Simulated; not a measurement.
# ZnS (F-43m): the host for defect calculations, part 2 of 2

Aim: the runs on the perfect crystal ZnS (F-43m) that a defect calculation needs first.

Plane-wave PAW DFT, r2SCAN; relaxation of the host's cell and atoms; PAW set soft_1 (the session's first sound run).

So far. Step 3 (Dielectric tensors of the host): The electronic dielectric tensor is isotropic, 6.09. The static dielectric tensor is isotropic, 9.21.

## (5) Defect free supercell at the zone centre

Level of this step: plane-wave PAW DFT, r2SCAN; single point of the defect-free host, a test of the k-point sampling; PAW set soft_1.

The supercell is run at the zone centre, to see how far that sampling misses the dense mesh.

System of this step: ZnS (F-43m). The cell holds 54 atoms: 27 Zn and 27 S. Its edges and angles: a = 11.435 Å, b = 11.435 Å, c = 11.435 Å, α = 60.0°, β = 60.0°, γ = 60.0°.

File pristine.sampling_gamma/input.yaml:

```yaml
crystal:
  lattice:
    - [0.0, 8.0854837747, 8.0854837747]
    - [8.0854837747, 0.0, 8.0854837747]
    - [8.0854837747, 8.0854837747, 0.0]
  atoms:
    - { symbol: Zn, position: [0.0, 0.0, 0.0] }
    - { symbol: S, position: [0.25, 0.25, 0.25] }
    - { symbol: Zn, position: [0.0, 0.0, 0.3333333333] }
    - { symbol: S, position: [0.25, 0.25, 0.5833333333] }
    - { symbol: Zn, position: [0.0, 0.0, 0.6666666667] }
    - { symbol: S, position: [0.25, 0.25, 0.9166666667] }
    - { symbol: Zn, position: [0.0, 0.3333333333, 0.0] }
    - { symbol: S, position: [0.25, 0.5833333333, 0.25] }
    - { symbol: Zn, position: [0.0, 0.3333333333, 0.3333333333] }
    - { symbol: S, position: [0.25, 0.5833333333, 0.5833333333] }
    - { symbol: Zn, position: [0.0, 0.3333333333, 0.6666666667] }
    - { symbol: S, position: [0.25, 0.5833333333, 0.9166666667] }
    - { symbol: Zn, position: [0.0, 0.6666666667, 0.0] }
    - { symbol: S, position: [0.25, 0.9166666667, 0.25] }
    - { symbol: Zn, position: [0.0, 0.6666666667, 0.3333333333] }
    - { symbol: S, position: [0.25, 0.9166666667, 0.5833333333] }
    - { symbol: Zn, position: [0.0, 0.6666666667, 0.6666666667] }
    - { symbol: S, position: [0.25, 0.9166666667, 0.9166666667] }
    - { symbol: Zn, position: [0.3333333333, 0.0, 0.0] }
    - { symbol: S, position: [0.5833333333, 0.25, 0.25] }
    - { symbol: Zn, position: [0.3333333333, 0.0, 0.3333333333] }
    - { symbol: S, position: [0.5833333333, 0.25, 0.5833333333] }
    - { symbol: Zn, position: [0.3333333333, 0.0, 0.6666666667] }
    - { symbol: S, position: [0.5833333333, 0.25, 0.9166666667] }
    - { symbol: Zn, position: [0.3333333333, 0.3333333333, 0.0] }
    - { symbol: S, position: [0.5833333333, 0.5833333333, 0.25] }
    - { symbol: Zn, position: [0.3333333333, 0.3333333333, 0.3333333333] }
    - { symbol: S, position: [0.5833333333, 0.5833333333, 0.5833333333] }
    - { symbol: Zn, position: [0.3333333333, 0.3333333333, 0.6666666667] }
    - { symbol: S, position: [0.5833333333, 0.5833333333, 0.9166666667] }
    - { symbol: Zn, position: [0.3333333333, 0.6666666667, 0.0] }
    - { symbol: S, position: [0.5833333333, 0.9166666667, 0.25] }
    - { symbol: Zn, position: [0.3333333333, 0.6666666667, 0.3333333333] }
    - { symbol: S, position: [0.5833333333, 0.9166666667, 0.5833333333] }
    - { symbol: Zn, position: [0.3333333333, 0.6666666667, 0.6666666667] }
    - { symbol: S, position: [0.5833333333, 0.9166666667, 0.9166666667] }
    - { symbol: Zn, position: [0.6666666667, 0.0, 0.0] }
    - { symbol: S, position: [0.9166666667, 0.25, 0.25] }
    - { symbol: Zn, position: [0.6666666667, 0.0, 0.3333333333] }
    - { symbol: S, position: [0.9166666667, 0.25, 0.5833333333] }
    - { symbol: Zn, position: [0.6666666667, 0.0, 0.6666666667] }
    - { symbol: S, position: [0.9166666667, 0.25, 0.9166666667] }
    - { symbol: Zn, position: [0.6666666667, 0.3333333333, 0.0] }
    - { symbol: S, position: [0.9166666667, 0.5833333333, 0.25] }
    - { symbol: Zn, position: [0.6666666667, 0.3333333333, 0.3333333333] }
    - { symbol: S, position: [0.9166666667, 0.5833333333, 0.5833333333] }
    - { symbol: Zn, position: [0.6666666667, 0.3333333333, 0.6666666667] }
    - { symbol: S, position: [0.9166666667, 0.5833333333, 0.9166666667] }
    - { symbol: Zn, position: [0.6666666667, 0.6666666667, 0.0] }
    - { symbol: S, position: [0.9166666667, 0.9166666667, 0.25] }
    - { symbol: Zn, position: [0.6666666667, 0.6666666667, 0.3333333333] }
    - { symbol: S, position: [0.9166666667, 0.9166666667, 0.5833333333] }
    - { symbol: Zn, position: [0.6666666667, 0.6666666667, 0.6666666667] }
    - { symbol: S, position: [0.9166666667, 0.9166666667, 0.9166666667] }
basis:
  ecutwfc: 500
  xc_grid: 2
hamiltonian:
  xc: r2scan
  pseudopotentials: { kind: paw, paw: { folder: soft_1 } }
kpoints:
  mp_grid: { grid: [1, 1, 1] }
scf:
  occupations: { method: fermi_dirac, width: 0.01 }
  max_iter: 100
  lower_state_search: "off"
checkpoint:
  write: "../pristine.sampling_gamma.run"
  compress: false
  write_wavefunctions: false
  write_every: 100000
```

The run is started by

```
$ dft run input.yaml --threads 32 --pin off --max-ram 84787MiB --backend cuda --events-out ev --progress --plain --runs-dir out --max-vram 78GiB
```

Numbers of over 12 decimals in the logs are rounded to 6 here.

The log of the run:

```text
[...]
GPU FFT provider: cuFFT
GPU libraries: cuBLAS 13.8.1, cuFFT 12.4.0, cuSOLVER 12.3.2
[...]
Crystal: 54 atoms, lattice volume = 1057.178 Å³
Basis set: ecut = 500 eV, 26813 PW (Γ), exchange–correlation on 180×180×180 points (8 copies of the dense FFT grid, shifted against one another)
Bands: 297, of which v1, the nominal top of the filled ones, is band 243 counted from 1 (242 counted from 0)
Symmetry: 648 space group operations
[...]
k-points: 1
[...]
GPU buffer pool allocated for 729000 grid points (all kernels)
[...]
SCF iter   1: F=-114292.202503 eV  HF=-114299.327219 eV  |Δ(HF+E_count)|=         —  Δρ=5.45e-2  dr2=1.76e1  dr2_τ=4.86e-1  Hψ=1357
[...]
SCF iter   3: F=-114297.169093 eV  HF=-114297.703985 eV  |Δ(HF+E_count)|=   2.01e-1  Δρ=1.35e-2  dr2=1.29e0  dr2_τ=1.42e-2  Hψ=481
automatic band count: iteration 3 solves 281 bands in place of 297: the levels show a gap, and the empty bands left out lie too high to hold charge; the band table lists the bands solved (type scf.n_extra_bands for more)
SCF iter   4: F=-114297.628786 eV  HF=-114297.614221 eV  |Δ(HF+E_count)|=   8.98e-2  Δρ=3.78e-3  dr2=9.48e-2  dr2_τ=1.24e-3  Hψ=553
[...]
SCF iter   9: F=-114297.642042 eV  HF=-114297.642042 eV  |Δ(HF+E_count)|=   2.75e-7  Δρ=1.79e-6  dr2=3.40e-8  dr2_τ=2.26e-9  Hψ=993
SCF 1 converged in 9 iterations: F = -114297.642042 eV  dr2 = 3.40e-8
[...]
SCF converged after 9 iterations
Free energy (F): -114297.642042 eV
[...]
Internal energy: -114297.642042 eV  (E = F + TS)
E sigma→0 (E₀):  -114297.642042 eV
Fermi energy:    7.005240 eV
[...]
```

The job ended after 1.2 s (1 × NVIDIA GB200 with 32 threads of Arm Neoverse V2, shared host; peak memory 1.2 GiB).

## (6) Defect free supercell at the quarter point

The supercell is run at one point off the zone centre, to see how far that sampling misses the dense mesh.

pristine.sampling_quarter/input.yaml, as its differences from pristine.sampling_gamma/input.yaml of step 5:

```diff
@@ -67,3 +67,3 @@
 kpoints:
-  mp_grid: { grid: [1, 1, 1] }
+  mp_grid: { grid: [1, 1, 1], shift: [0.25, 0.25, 0.25] }
 scf:
@@ -73,3 +73,3 @@
 checkpoint:
-  write: "../pristine.sampling_gamma.run"
+  write: "../pristine.sampling_quarter.run"
   compress: false
```

The log of the run:

```text
[...]
GPU FFT provider: cuFFT
GPU libraries: cuBLAS 13.8.1, cuFFT 12.4.0, cuSOLVER 12.3.2
[...]
Crystal: 54 atoms, lattice volume = 1057.178 Å³
Basis set: ecut = 500 eV, 26813 PW (Γ), exchange–correlation on 180×180×180 points (8 copies of the dense FFT grid, shifted against one another)
Bands: 297, of which v1, the nominal top of the filled ones, is band 243 counted from 1 (242 counted from 0)
Symmetry: 162 space group operations
k-points: 1
[...]
GPU buffer pool allocated for 729000 grid points (all kernels)
[...]
SCF iter   1: F=-114295.269823 eV  HF=-114302.058301 eV  |Δ(HF+E_count)|=         —  Δρ=5.38e-2  dr2=1.66e1  dr2_τ=4.26e-1  Hψ=1334
[...]
SCF iter   9: F=-114300.542505 eV  HF=-114300.542505 eV  |Δ(HF+E_count)|=   2.96e-7  Δρ=3.06e-6  dr2=6.81e-8  dr2_τ=3.60e-9  Hψ=977
SCF 1 converged in 9 iterations: F = -114300.542505 eV  dr2 = 6.81e-8
[...]
SCF converged after 9 iterations
Free energy (F): -114300.542505 eV
[...]
Internal energy: -114300.542505 eV  (E = F + TS)
E sigma→0 (E₀):  -114300.542505 eV
Fermi energy:    7.155535 eV
[...]
```

Wall time 1.7 s (1 × NVIDIA GB200 with 32 threads); peak memory 1.5 GiB.

## (7) Outcome

```yaml
primitive_cell_vectors_lengths: 3.812, 3.812, 3.812 Å
electronic_dielectric_constant: 6.09
static_dielectric_constant: 9.21
gap_on_the_k_mesh_of_the_response_run_pbesol: 2.00 eV
energy_an_atom_at_the_zone_centre_alone_less_that_on_the_dense_mesh: 0.103 eV
energy_an_atom_at_one_point_at_less_that_on_the_dense_mesh: 0.049 eV
```

In words: The k-mesh can miss the band edges, so this gap is an upper bound at this level. All at zero temperature.

[Logs are printed without paths, hosts, clocks, repeated set-up lines and the standing remarks that a program may print on its own settings, such as how far it seeks lower states.]

[Hosts, paths, dates, database ids (printed as entryN), source tags and the programs' standing remarks are cut or masked in the printed files.]

[Runs of the host that timed out are not shown.]

[For some hosts the program warned that the k-mesh of the response run may be too coarse for force constants and the static dielectric constant; such warnings are not always shown.]

[The program warned that the k-mesh of a response run behind this text may be too coarse: force constants, and the static dielectric constant and all else formed from them, are not shown converged.]
